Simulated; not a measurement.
# The hydrogen on a lattice site H_F in MgF2 (P4_2/mnm) at charge +1, part 2 of 2

One charge state (+1) of a hydrogen on a lattice site in MgF2 (P4_2/mnm), run in a cell of 72 host atoms with 1 F taken out and 1 H put in.

Plane-wave PAW DFT, PBEsol and r2SCAN; relaxation and single points of a defect supercell at fixed charge in a uniform background.

So far. Step 3 (Single point on the relaxed structure): Under PBEsol at the first k-point of a 2×2×2 shifted mesh, the highest filled state is spin up, spread over 3 of 72 atoms, and the lowest empty one, 2.79 eV above it, is spin down, spread over 2 of 72 atoms.

**4. Levels and charges at this geometry, r2SCAN**

r2SCAN on the same structure is run to see how far the result rests on the functional, though not on the errors that semilocal functionals share; the sampling changes too, to one point at (¼, ¼, ¼), so differences hold both changes. This run also reports how far each state near the gap is spread, and the spin density at the nuclei.

The sampling is now one point at (¼, ¼, ¼).

File qp1_M1.r2scan/input.yaml:

```yaml
crystal:
  checkpoint: "../qp1_M1.relax.run"
  host: checkpoint
total_charge: 1
basis:
  ecutwfc: 500
  xc_grid: 2
hamiltonian:
  xc: r2scan
  pseudopotentials: { kind: paw, paw: { folder: soft_1 } }
kpoints:
  mp_grid: { grid: [1, 1, 1], shift: [0.25, 0.25, 0.25] }
magnetization:
  spin_polarized: true
  initial_magnetization: 1
  spin_locking: { lock_magnetization: hard }
scf:
  occupations: { method: fermi_dirac, width: 0.01 }
  max_iter: 60
output:
  forces: true
  eigenvalues: true
  charged_corrections:
    epsilon: [2.03, 2.03, 2.06]
    static_epsilon: [5.73, 5.73, 4.84]
    defect_position: [0.401731, 0.598269, 0.5]
  eigenstates: { localisation: true }
  populations: true
  efg: {}
  band_densities: [{ bands: [v1, v1] }, { bands: [c1, c1] }]
  write_density: true
  write_potential: true
  volumetric_format: npy
checkpoint:
  write: "../qp1_M1.r2scan.run"
  compress: false
  write_wavefunctions: false
  write_every: 100000
```

On the command line:

```console
> dft run input.yaml --threads 4 --pin off --max-ram 7536MiB --backend cpu --events-out ev --progress --plain --runs-dir out
```

Run time: 3.5 min. Hardware: 4 threads of Arm Neoverse N1, shared host; peak memory 3.7 GiB.

Under r2SCAN at one point at (¼, ¼, ¼) the largest force component on this structure is 0.08 eV/Å.

Under r2SCAN at one point at (¼, ¼, ¼), the highest filled state is spin up, spread over 4 of 72 atoms, and the lowest empty one, 3.73 eV above it, is spin down, spread over 2 of 72 atoms.

The largest moments in the atoms' spheres: H28 0.69, F15 0.03, F9 0.03, F35 0.03, F29 0.03, F48 0.01 μB.

Isotropic hyperfine couplings from the contact spin densities (Fermi contact term with core polarisation, no dipolar part), the largest:

```csv
atom,isotope,distance from the centre (Å),contact spin density (e/Å³),A (MHz)
H28,1H,0.89,2.05,1358.2
F15,19F,2.76,0.250,155.6
F9,19F,2.76,0.246,153.5
F35,19F,2.74,0.176,109.7
F29,19F,2.74,0.174,108.6
```

Spin density in the ab plane at fractional z = 0.500, through the centre, with atoms of Mg and F and H within 0.45 Å of it.

Ten even steps from '_' (-0.01 × 1e-1 e/Å³) to '@' (8.85 × 1e-1 e/Å³), each cell a mean:
```
____________________________________________________
____________________________________________________
____________________________________________________
____________________________________________________
____________________________________________________
____________________________________________________
____________________________________________________
____________________________________________________
____________________________________________________
______________..----..______________________________
______________--@@%%::______________________________
______________::##**::______________________________
________________....________________________________
____________________________________________________
____________________________________________________
____________________________________________________
____________________________________________________
____________________________________________________
____________________________________________________
____________________________________________________
____________________________________________________
____________________________________________________
____________________________________________________
____________________________________________________
```
Columns run along a (9.3 Å), rows up along b (9.3 Å). Atoms in or near the plane, at fractional coordinates: Mg at (0.25, 0.25), F at (0.40, 0.10), F at (0.10, 0.40), Mg at (0.23, 0.77), H at (0.33, 0.54), F at (0.09, 0.91), Mg at (0.75, 0.25), F at (0.90, 0.10), F at (0.59, 0.41), Mg at (0.75, 0.75), F at (0.90, 0.60), F at (0.60, 0.90).

From the caveats of place-levels on the PBEsol run of this state at a 2×2×2 shifted mesh, each cut to its opening words:

- charge +1 (1 μB): its displacements don't fall off away from the defect: farther atoms stand 0.043 Å off the host's places
- charge +1 (1 μB): flagged: stability check not made

**5. Results**

- charge: +1
- total moment: 1.00 μB, locked in the input
- energy gained in the first finished relaxation of this state as set up: 1.87 eV, from the randomly displaced start
- largest displacement from the ideal sites (PBEsol): 0.89 Å
- neighbours of H28 (PBEsol): F 2.28, F 2.28, Mg 2.33, F 2.40, F 2.40, Mg 2.44, Mg 2.44, F 2.46 Å
- correction by place-levels, image charge and alignment (PBEsol): 0.31 eV
- move of H28 off its site: 0.89 Å
- highest filled state at the first k-point (PBEsol, 2×2×2 shifted mesh): spin up, spread over 3 of 72 atoms
- lowest empty state at the first k-point (PBEsol, 2×2×2 shifted mesh): 2.79 eV above it, spin down, spread over 2 of 72 atoms
- largest moment in an atom's sphere (PBEsol, 2×2×2 shifted mesh): 0.65 μB on H28
- largest contact hyperfine coupling (PBEsol, 2×2×2 shifted mesh): 1252 MHz (1H, H28)
- highest filled state at the first k-point (r2SCAN, one point at (¼, ¼, ¼)): spin up, spread over 4 of 72 atoms
- lowest empty state at the first k-point (r2SCAN, one point at (¼, ¼, ¼)): 3.73 eV above it, spin down, spread over 2 of 72 atoms
- largest moment in an atom's sphere (r2SCAN, one point at (¼, ¼, ¼)): 0.69 μB on H28
- largest contact hyperfine coupling (r2SCAN, one point at (¼, ¼, ¼)): 1358 MHz (1H, H28)

What this shows: At charge +1 the cell relaxes by 1.87 eV from its start (a figure that depends in part on that start) in its first finished relaxation; after the last one (PBEsol) atoms stand up to 0.89 Å from the ideal sites; at the first k-point (PBEsol, 2×2×2 shifted mesh) the highest filled state is spread over 3 of 72 atoms and the lowest empty one lies 2.79 eV above it. place-levels (PBEsol) holds charge +1 at 1 μB, and puts (+1/0) at 1.39 eV above the valence top, with a gap of 6.89 eV. The energy fell by 1.866 eV from the randomly displaced start; against the sites as typed, H28 ends farthest off, by 0.89 Å, once the mean shift is taken out. H28 ends 0.89 Å from where it was put, so the defect's name tells the start alone. Against a neutral run at the same places, place-levels reads the difference in charge as narrow (0.83 Å where it is widest against the cell, wide from 1.61 Å); the carrier so read can be that of either run. Keep in mind (PBEsol results): PBEsol makes the gap too small and tends to spread out bound carriers.

[Logs are printed without paths, hosts, clocks, repeated set-up lines and the standing remarks that a program may print on its own settings, such as how far it seeks lower states.]

[Hosts, paths, dates, database ids (printed as entryN), source tags and the programs' standing remarks are cut or masked in the printed files.]

[A defect's name tells the site on which it was built; relaxed atoms can leave that site.]

[For some hosts the program warned that the k-mesh of the response run may be too coarse for force constants and the static dielectric constant; such warnings are not shown here.]
